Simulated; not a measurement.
## InAs (F-43m): in-plane stress against strain, fitted and tested on a withheld row

The database entry behind the starting cell differs from later determinations by our own check (about 0.4 % short), so it need not match the best structure at ambient conditions.

System: InAs (F-43m), 1 As and 1 In in the cell. From the study “InAs (F-43m): modes against biaxial strain in the (111) plane”.

Method: DFT r2SCAN, scalar-relativistic, plane waves, PAW; PAW set soft_1. Settings shared by all rows: cutoff 500 eV, Gaussian occupations, smearing width 0.01 eV. 1 further member of the series met a limit of time or did not converge and is missing. The PAW files were made for PBE; the program adapts parts of them to the functional of the run, but their partial waves stay those of PBE, an approximation that was not tested in this session. Only the zone centre was solved, so an instability at another wavevector cannot show here. The k mesh is shifted off Γ, so the gap on the mesh misses a band edge that lies there. The shift also lowers the symmetry that the program can use, which splits degenerate modes slightly; labels are left out.

Stress is positive in compression; energies are extrapolated to zero smearing, and E0 is that at rest; the edges not held and the atoms are relaxed in each cell; all runs use 12×12×12 k points and Gaussian smearing of 0.01 eV.

Results; the value marked ? is withheld:

```
strain (%)  in-plane stress (GPa)
        -3                      ?
        -2                  2.618
        -1                  1.274
         0                  0.004
         1                 -1.174
         2                 -2.269
         3                 -3.280
         4                 -4.207
```

What in-plane stress should the row at strain = -3 % hold? Fit a suitable law to the other rows.

**Law.** Hooke's law makes the stress proportional to the strain at first, and higher-order elasticity bends the line, so a cubic is fitted; stress is positive in compression. In symbols, σ = c0 + c1 x + c2 x² + c3 x³, x in %, with in-plane stress in GPa.

**Fit.** Least squares on 7 rows gives c0 = 0.0065476, c1 = -1.22237, c2 = 0.042048 and c3 = 5.5556e-5.

```
strain (%)  computed      fit  computed − fit
        -2     2.618   2.6190         -0.0010
        -1     1.274   1.2709          0.0031
         0     0.004   0.0065         -0.0025
         1    -1.174  -1.1737         -0.0003
         2    -2.269  -2.2696          0.0006
         3    -3.280  -3.2806          0.0006
         4    -4.207  -4.2066         -0.0004
```

The slope at zero strain gives a biaxial modulus of −100 c1 = 122 GPa in the (111) plane.

**Prediction.** At strain = -3 % the law predicts 4.0506 GPa. The computed value is 4.040 GPa, 0.0106 below the prediction (0.3 % of it). The row lies beyond the fitted rows, so this is an extrapolation. The miss is 6.6 times the rms residual of the fit, 0.0016.

Wall times in the study that this comes from, which may hold more runs than are used here (r2SCAN, InAs, 2 atoms, cutoff 500 eV), all on 4 threads of Arm Neoverse V2, shared host:

| run | k-mesh | runs | wall time |
| --- | --- | --- | --- |
| cell relaxation | 10×10×10 | 1 | 15 s |
| cell relaxation | 12×12×12 | 8 | 23 to 54 s each |
| DFPT phonons | 12×12×12 | 8 | 1.9 to 2.1 min each |

[Logs are printed without paths, hosts, clocks, repeated set-up lines and the standing remarks that a program may print on its own settings, such as how far it seeks lower states.]

[Hosts, paths, dates, database ids (printed as entryN), source tags and the programs' standing remarks are cut or masked in the printed files.]
